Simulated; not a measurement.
Rows from a G0W0 calculation on CsGeBr3 (R3m) (G0W0 on PBE, plane waves, PAW; 4×4×4 mesh, 998 empty bands, screening to 180 eV), in eV. Spin-orbit coupling is left out.

```csv
row,Σx,Σc,Vxc,Z
A,-8.50,-3.51,-12.26,0.77
B,-19.76,2.51,-15.99,0.74
C,-8.17,-3.53,-11.94,0.77
D,-17.92,0.54,-16.58,0.76
```

Which rows are filled states and which are empty ones, and how can one tell?

Filled: B and D. Empty: A and C. The sign of Σc tells: for a filled state bare exchange, which holds its interaction with itself, lies below Vxc (Σx − Vxc is -1.3 eV or lower here) and screening gives part back as a positive Σc. For an empty state Σx lies above Vxc (+3.8 eV or more) and the Coulomb hole leaves Σc negative.

The run (G0W0, PBE, CsGeBr3, 5 atoms, k-mesh 4×4×4, cutoff 420 eV, 998 empty bands, screening cutoff 180 eV, contour deformation) took 59 s on 1 × NVIDIA H100 80GB HBM3 (shared by up to 3 runs) with 3 threads of AMD EPYC 7R13 (Zen 3), shared host.

[Paths, hosts, dates, memory and timing lines, banners, echoed tables and standing remarks are left out of the program output.]

[Logs are printed without paths, hosts, clocks, repeated set-up lines and the standing remarks that a program may print on its own settings, such as how far it seeks lower states.]

[Runs of the session that timed out or met a known fault of the program may be left out.]

[Cells called generated may have been cut or substituted from an entry of the Crystallography Open Database or the Materials Project.]

[Hosts, paths, dates, database ids (printed as entryN), source tags and the programs' standing remarks are cut or masked in the printed files.]
